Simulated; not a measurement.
## Bi (R-3m, 2 atoms in the cell): optical mode 2 A1g against strain, fitted and tested on a withheld row

The database entry behind the starting cell lists a temperature near 78 K, so it need not match the best structure at ambient conditions.

System: Bi (R-3m, 2 atoms in the cell), 2 Bi in the cell. From the study “Bi (R-3m, 2 atoms in the cell) under uniaxial strain along c”.

Method: DFT LDA, scalar-relativistic, plane waves, PAW; PAW set soft_1. Settings shared by all rows: cutoff 420 eV, 12×12×12 k-mesh. These are harmonic frequencies at zero temperature: anharmonic shifts, linewidths and thermal expansion are left out. Spin-orbit coupling is left out, which can matter for the heavy elements here. The PAW files were made for PBE; the program adapts parts of them to the functional of the run, but their partial waves stay those of PBE, an approximation that was not tested in this session. Only the zone centre was solved, so an instability at another wavevector cannot show here.

Optical modes are counted from below at rest and tracked from member to member by their patterns, and modes that stay within 0.3 cm⁻¹ of each other stand once; labels, where given, are those at rest; the edges not held and the atoms are relaxed in each cell; all runs use 12×12×12 k points and Methfessel-Paxton smearing of 0.2 eV.

The table, with one value held back:

```tsv
strain (%)	optical mode 2 A1g (cm⁻¹)
-4	92.34
-3	94.61
-2	96.45
-1	98.08
0	?
1	100.96
2	102.28
3	103.53
4	104.69
```

What optical mode 2 A1g should the row at strain = 0 % hold? Fit a suitable law to the other rows.

**Law.** A mode that keeps its pattern shifts smoothly with strain, linearly at first; a cubic holds the slope and its change. In symbols, ω = c0 + c1 x + c2 x² + c3 x³, x in %, with optical mode 2 A1g in cm⁻¹.

**Fit.** Least squares on 8 rows gives c0 = 99.6219, c1 = 1.4248, c2 = -0.067248 and c3 = 0.0073653.

```tsv
strain (%)	computed	fit	computed − fit
-4	92.34	92.375	-0.035
-3	94.61	94.543	0.067
-2	96.45	96.444	0.006
-1	98.08	98.122	-0.042
1	100.96	100.987	-0.027
2	102.28	102.261	0.019
3	103.53	103.490	0.040
4	104.69	104.717	-0.027
```

At zero strain the mode shifts by 1.42 cm⁻¹, or 1.43 %, for each percent of strain.

**Prediction.** At strain = 0 % the law predicts 99.622 cm⁻¹. The computed value is 99.58 cm⁻¹, 0.042 below the prediction (under 0.1 % of it). The row lies between fitted rows, so this is an interpolation. The miss is about equal to the rms residual of the fit, 0.037.

Measured cost of this study's runs, whether or not they are used above (LDA, Bi, 2 atoms, k-mesh 12×12×12, cutoff 420 eV), all on 4 threads of Arm Neoverse V1, shared host:

| run | runs | wall time |
| --- | --- | --- |
| cell relaxation | 10 | 15 to 39 s each |
| DFPT phonons | 9 | 36 to 41 s each |

[Logs are printed without paths, hosts, clocks, repeated set-up lines and the standing remarks that a program may print on its own settings, such as how far it seeks lower states.]

[Hosts, paths, dates, database ids (printed as entryN), source tags and the programs' standing remarks are cut or masked in the printed files.]
